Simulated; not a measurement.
# ZrBrN (Pmmn): the host for defect calculations, part 2 of 3

Before any defect goes in: ZrBrN (Pmmn) at rest, and how it screens a charge.

Plane-wave PAW DFT, PBEsol; relaxation of the host's cell and atoms (the session's first sound run).

So far. Step 3 (Dielectric tensors of the host): The principal values of the electronic dielectric tensor are 3.89, 6.01 and 6.82. The principal values of the static dielectric tensor are 4.58, 16.29 and 25.61.

**4. Defect free supercell relaxed in its symmetry**

This cell, the one that will hold the defects, is built from the relaxed host. Its coarser k-points can move the atoms a little, so it is relaxed from the symmetric sites, as the reference for the test of stability.

This step: plane-wave PAW DFT, PBEsol; relaxation of the defect-free supercell in its symmetry.

System of this step: ZrBrN (Pmmn). The structure is orthorhombic, space group Pmmn (No. 59). The conventional cell has a = 3.586 Å, b = 4.102 Å, c = 9.015 Å, α = 90.00°, β = 90.00°, γ = 90.00°. Nearest to Zr lie 4 N at 2.13 Å and 2 Br at 2.74 Å. Nearest to Br lie 2 Zr at 2.74 Å. Nearest to N lie 4 Zr at 2.13 Å. Farther neighbours and most contacts between anions are not listed.

Input file pristine.symmetric/input.yaml:

```yaml
crystal:
  lattice:
    - [10.7592779029, 0.0, 0.0]
    - [3.5864259676, 8.2047736472, 0.0]
    - [0.0, 0.0, 9.0151173924]
  atoms:
    - { symbol: Zr, position: [0.0833333333, 0.75, 0.0970203053] }
    - { symbol: Zr, position: [0.25, 0.25, 0.0970203053] }
    - { symbol: Zr, position: [0.0, 0.5, 0.9029796947] }
    - { symbol: Zr, position: [0.1666666667, 0.0, 0.9029796947] }
    - { symbol: Br, position: [0.0, 0.0, 0.6725332531] }
    - { symbol: Br, position: [0.1666666667, 0.5, 0.6725332531] }
    - { symbol: Br, position: [0.0833333333, 0.25, 0.3274667469] }
    - { symbol: Br, position: [0.25, 0.75, 0.3274667469] }
    - { symbol: "N", position: [0.0, 0.0, 0.0313968663] }
    - { symbol: "N", position: [0.1666666667, 0.5, 0.0313968663] }
    - { symbol: "N", position: [0.0833333333, 0.25, 0.9686031337] }
    - { symbol: "N", position: [0.25, 0.75, 0.9686031337] }
    - { symbol: Zr, position: [0.4166666667, 0.75, 0.0970203053] }
    - { symbol: Zr, position: [0.5833333333, 0.25, 0.0970203053] }
    - { symbol: Zr, position: [0.3333333333, 0.5, 0.9029796947] }
    - { symbol: Zr, position: [0.5, 0.0, 0.9029796947] }
    - { symbol: Br, position: [0.3333333333, 0.0, 0.6725332531] }
    - { symbol: Br, position: [0.5, 0.5, 0.6725332531] }
    - { symbol: Br, position: [0.4166666667, 0.25, 0.3274667469] }
    - { symbol: Br, position: [0.5833333333, 0.75, 0.3274667469] }
    - { symbol: "N", position: [0.3333333333, 0.0, 0.0313968663] }
    - { symbol: "N", position: [0.5, 0.5, 0.0313968663] }
    - { symbol: "N", position: [0.4166666667, 0.25, 0.9686031337] }
    - { symbol: "N", position: [0.5833333333, 0.75, 0.9686031337] }
    - { symbol: Zr, position: [0.75, 0.75, 0.0970203053] }
    - { symbol: Zr, position: [0.9166666667, 0.25, 0.0970203053] }
    - { symbol: Zr, position: [0.6666666667, 0.5, 0.9029796947] }
    - { symbol: Zr, position: [0.8333333333, 0.0, 0.9029796947] }
    - { symbol: Br, position: [0.6666666667, 0.0, 0.6725332531] }
    - { symbol: Br, position: [0.8333333333, 0.5, 0.6725332531] }
    - { symbol: Br, position: [0.75, 0.25, 0.3274667469] }
    - { symbol: Br, position: [0.9166666667, 0.75, 0.3274667469] }
    - { symbol: "N", position: [0.6666666667, 0.0, 0.0313968663] }
    - { symbol: "N", position: [0.8333333333, 0.5, 0.0313968663] }
    - { symbol: "N", position: [0.75, 0.25, 0.9686031337] }
    - { symbol: "N", position: [0.9166666667, 0.75, 0.9686031337] }
basis:
  ecutwfc: 420
  xc_grid: 2
hamiltonian:
  xc: pbesol
kpoints:
  mp_grid: { grid: [1, 1, 1] }
scf:
  occupations: { method: fermi_dirac, width: 0.01 }
  max_iter: 100
  lower_state_search: "off"
output:
  forces: true
relax:
  f_tol: 0.015
  max_steps: 60
  escape_saddle: false
checkpoint:
  write: "../pristine.symmetric.run"
  compress: false
  write_wavefunctions: false
  write_every: 100000
```

Started as:

```
dft run input.yaml --threads 8 --pin off --max-ram 17899MiB --backend cpu --events-out ev --progress --plain --runs-dir out
```

Numbers of over 12 decimals in the logs are rounded to 6 here.

The log of the run:

```text
[...]
Crystal: 36 atoms, lattice volume = 795.831 Å³
Basis set: ecut = 420 eV, 15533 PW (Γ), exchange–correlation on 144×120×128 points (8 copies of the dense FFT grid, shifted against one another)
Bands: 180, of which v1, the nominal top of the filled ones, is band 144 counted from 1 (143 counted from 0)
Symmetry: 24 space group operations
[...]
k-points: 1
[...]
SCF iter   1: F=—  HF=-86982.903672 eV  |F-HF|=—  |Δ(HF+E_count)|=         —  Δρ=7.44e-3  dr2=4.62e-1  ethr=1.77e-3  ⟨swp⟩=7.0  Hψ=759  notcnv=0  defer=11
[...]
SCF iter   6: F=-86982.817236 eV  HF=-86982.817236 eV  |F-HF|=1.47e-7  |Δ(HF+E_count)|=   1.99e-5  Δρ=1.62e-5  dr2=2.64e-6  ethr=1.95e-9  ⟨swp⟩=5.0  Hψ=666  notcnv=0
SCF 1 converged in 6 iterations: F = -86982.817236 eV  dr2 = 2.64e-6
[...]
relax step   1: F+E_penalty+E_count = -86982.81723619 eV  Δ(F+E_penalty+E_count) = +0.000e0 eV  max|allowed force component| = 1.970e-1 eV/Å  Δτ_max = 0.0000 Å  (6 SCF iters, dr2 threshold 5.63e-6 eV, accepted)
[...]
relax step   2: F+E_penalty+E_count = -86982.84701299 eV  Δ(F+E_penalty+E_count) = -2.978e-2 eV  max|allowed force component| = 1.936e-1 eV/Å  Δτ_max = 0.0265 Å  (6 SCF iters, dr2 threshold 2.43e-6 eV, accepted)
relax step   3: F+E_penalty+E_count = -86982.85841453 eV  Δ(F+E_penalty+E_count) = -1.140e-2 eV  max|allowed force component| = 4.515e-2 eV/Å  Δτ_max = 0.0092 Å  (5 SCF iters, dr2 threshold 2.34e-6 eV, accepted)
SCF iter   1: F=—  HF=-86982.858812 eV  |F-HF|=—  |Δ(HF+E_count)|=         —  Δρ=2.67e-4  dr2=5.77e-4  ethr=9.76e-7  ⟨swp⟩=2.0  Hψ=306  notcnv=0  defer=29
[...]
SCF iter   6: F=-86982.859551 eV  HF=-86982.859551 eV  |F-HF|=2.85e-9  |Δ(HF+E_count)|=   8.17e-8  Δρ=1.11e-6  dr2=1.26e-8  ethr=3.47e-11  ⟨swp⟩=4.0  Hψ=564  notcnv=0
SCF 4 converged in 6 iterations: F = -86982.859551 eV  dr2 = 1.26e-8
relax step   4: F+E_penalty+E_count = -86982.85955129 eV  Δ(F+E_penalty+E_count) = -1.137e-3 eV  max|allowed force component| = 1.096e-2 eV/Å  Δτ_max = 0.0024 Å  (6 SCF iters, accepted)
SCF converged after 6 iterations
Free energy (F): -86982.859551 eV
[...]
Internal energy: -86982.859551 eV  (E = F + TS)
E sigma→0 (E₀):  -86982.859551 eV
Fermi energy:    6.847864 eV
[...]
--- Forces (eV/Å), atoms counted from 1 ---
  atom   1  Zr     0.00000000     0.00000000    -0.00129259
  atom   2  Zr     0.00000000     0.00000000    -0.00129259
  atom   3  Zr    -0.00000000    -0.00000000     0.00129259
  atom   4  Zr    -0.00000000    -0.00000000     0.00129259
  atom   5  Br     0.00000000    -0.00000000    -0.00005823
  atom   6  Br    -0.00000000    -0.00000000    -0.00005823
  atom   7  Br    -0.00000000    -0.00000000     0.00005823
  atom   8  Br    -0.00000000    -0.00000000     0.00005823
  atom   9  N     -0.00000000     0.00000000    -0.01096404
  atom  10  N      0.00000000    -0.00000000    -0.01096404
  atom  11  N     -0.00000000    -0.00000000     0.01096404
  atom  12  N     -0.00000000    -0.00000000     0.01096404
  atom  13  Zr     0.00000000     0.00000000    -0.00129259
  atom  14  Zr     0.00000000     0.00000000    -0.00129259
  atom  15  Zr    -0.00000000    -0.00000000     0.00129259
  atom  16  Zr    -0.00000000    -0.00000000     0.00129259
  atom  17  Br    -0.00000000     0.00000000    -0.00005823
  atom  18  Br    -0.00000000    -0.00000000    -0.00005823
  atom  19  Br    -0.00000000     0.00000000     0.00005823
  atom  20  Br     0.00000000    -0.00000000     0.00005823
  atom  21  N     -0.00000000     0.00000000    -0.01096404
  atom  22  N     -0.00000000     0.00000000    -0.01096404
  atom  23  N     -0.00000000    -0.00000000     0.01096404
  atom  24  N      0.00000000    -0.00000000     0.01096404
  atom  25  Zr     0.00000000     0.00000000    -0.00129259
  atom  26  Zr     0.00000000    -0.00000000    -0.00129259
  atom  27  Zr     0.00000000     0.00000000     0.00129259
  atom  28  Zr     0.00000000    -0.00000000     0.00129259
  atom  29  Br     0.00000000    -0.00000000    -0.00005823
  atom  30  Br     0.00000000    -0.00000000    -0.00005823
  atom  31  Br     0.00000000    -0.00000000     0.00005823
  atom  32  Br     0.00000000     0.00000000     0.00005823
  atom  33  N      0.00000000     0.00000000    -0.01096404
  atom  34  N     -0.00000000     0.00000000    -0.01096404
  atom  35  N      0.00000000    -0.00000000     0.01096404
  atom  36  N     -0.00000000    -0.00000000     0.01096404
  max |Σ_I F_I| component: 6.94e-18 eV/Å
--- Relaxed structure (4 steps of the walk, 4 accepted, 0 SCFs on fresh bases) ---
  F+E_penalty+E_count = -86982.85955129 eV   max|allowed force component| = 1.096e-2 eV/Å
  atoms:
    - { symbol: Zr, position: [0.083333, 0.750000, 0.098259] }
    - { symbol: Zr, position: [0.25, 0.250000, 0.098259] }
    - { symbol: Zr, position: [0.0, 0.500000, 0.901741] }
    - { symbol: Zr, position: [0.166667, 0, 0.901741] }
    - { symbol: Br, position: [0, 0, 0.670682] }
    - { symbol: Br, position: [0.166667, 0.500000, 0.670682] }
    - { symbol: Br, position: [0.083333, 0.250000, 0.329318] }
    - { symbol: Br, position: [0.250000, 0.750000, 0.329318] }
    - { symbol: N, position: [0, 0, 0.028706] }
    - { symbol: N, position: [0.166667, 0.500000, 0.028706] }
    - { symbol: N, position: [0.083333, 0.250000, 0.971294] }
    - { symbol: N, position: [0.250000, 0.750000, 0.971294] }
    - { symbol: Zr, position: [0.416667, 0.750000, 0.098259] }
    - { symbol: Zr, position: [0.583333, 0.250000, 0.098259] }
    - { symbol: Zr, position: [0.333333, 0.500000, 0.901741] }
    - { symbol: Zr, position: [0.5, 0, 0.901741] }
    - { symbol: Br, position: [0.333333, 0, 0.670682] }
    - { symbol: Br, position: [0.5, 0.500000, 0.670682] }
    - { symbol: Br, position: [0.416667, 0.250000, 0.329318] }
    - { symbol: Br, position: [0.583333, 0.750000, 0.329318] }
    - { symbol: N, position: [0.333333, 0, 0.028706] }
    - { symbol: N, position: [0.5, 0.500000, 0.028706] }
    - { symbol: N, position: [0.416667, 0.250000, 0.971294] }
    - { symbol: N, position: [0.583333, 0.750000, 0.971294] }
    - { symbol: Zr, position: [0.750000, 0.750000, 0.098259] }
    - { symbol: Zr, position: [0.916667, 0.250000, 0.098259] }
    - { symbol: Zr, position: [0.666667, 0.500000, 0.901741] }
    - { symbol: Zr, position: [0.833333, 0, 0.901741] }
    - { symbol: Br, position: [0.666667, 0, 0.670682] }
    - { symbol: Br, position: [0.833333, 0.500000, 0.670682] }
    - { symbol: Br, position: [0.750000, 0.250000, 0.329318] }
    - { symbol: Br, position: [0.916667, 0.750000, 0.329318] }
    - { symbol: N, position: [0.666667, 0, 0.028706] }
    - { symbol: N, position: [0.833333, 0.500000, 0.028706] }
    - { symbol: N, position: [0.750000, 0.250000, 0.971294] }
    - { symbol: N, position: [0.916667, 0.750000, 0.971294] }
```

Elapsed: 5.8 s, on 8 threads of Arm Neoverse V1, shared host; peak memory 0.84 GiB; 37 s of CPU time.

Step by step:

```csv
step,energy less that of the first step (eV),largest force component (eV/Å)
1,0.0000,0.1970
2,-0.0298,0.1936
3,-0.0412,0.0452
4,-0.0423,0.0110
```

The run keeps the 24 symmetry operations that it works with, so distortions that break them were not tested.

The atoms that moved most (Å):

```csv
atom,dx,dy,dz,length
N11,0.000,0.000,0.024,0.024
N12,0.000,0.000,0.024,0.024
N24,0.000,0.000,0.024,0.024
N23,0.000,0.000,0.024,0.024
N35,0.000,0.000,0.024,0.024
N36,0.000,0.000,0.024,0.024
N10,0.000,0.000,-0.024,0.024
N21,0.000,0.000,-0.024,0.024
```

Final coordinates:

```xyz
36
Lattice="10.7593 0.0000 0.0000 3.5864 8.2048 0.0000 0.0000 0.0000 9.0151" Properties=species:S:1:pos:R:3 pbc="T T T"
Zr    3.5864    6.1536    0.8858
Zr    3.5864    2.0512    0.8858
Zr    1.7932    4.1024    8.1293
Zr    1.7932    0.0000    8.1293
Br    0.0000    0.0000    6.0463
Br    3.5864    4.1024    6.0463
Br    1.7932    2.0512    2.9688
Br    5.3796    6.1536    2.9688
N     0.0000    0.0000    0.2588
N     3.5864    4.1024    0.2588
N     1.7932    2.0512    8.7563
N     5.3796    6.1536    8.7563
Zr    7.1729    6.1536    0.8858
Zr    7.1729    2.0512    0.8858
Zr    5.3796    4.1024    8.1293
Zr    5.3796    0.0000    8.1293
Br    3.5864    0.0000    6.0463
Br    7.1729    4.1024    6.0463
Br    5.3796    2.0512    2.9688
Br    8.9661    6.1536    2.9688
N     3.5864    0.0000    0.2588
N     7.1729    4.1024    0.2588
N     5.3796    2.0512    8.7563
N     8.9661    6.1536    8.7563
Zr   10.7593    6.1536    0.8858
Zr   10.7593    2.0512    0.8858
Zr    8.9661    4.1024    8.1293
Zr    8.9661    0.0000    8.1293
Br    7.1729    0.0000    6.0463
Br   10.7593    4.1024    6.0463
Br    8.9661    2.0512    2.9688
Br   12.5525    6.1536    2.9688
N     7.1729    0.0000    0.2588
N    10.7593    4.1024    0.2588
N     8.9661    2.0512    8.7563
N    12.5525    6.1536    8.7563
```

The relaxation ends 1.2 meV an atom lower, with a largest force component of 0.011 eV/Å.

(Part 2 of 3 ends here.)

[Logs are printed without paths, hosts, clocks, repeated set-up lines and the standing remarks that a program may print on its own settings, such as how far it seeks lower states.]

[Hosts, paths, dates, database ids (printed as entryN), source tags and the programs' standing remarks are cut or masked in the printed files.]

[Runs of the host that timed out are not shown.]

[For some hosts the program warned that the k-mesh of the response run may be too coarse for force constants and the static dielectric constant; such warnings are not always shown.]

[The program warned that the k-mesh of a response run behind this text may be too coarse: force constants, and the static dielectric constant and all else formed from them, are not shown converged.]
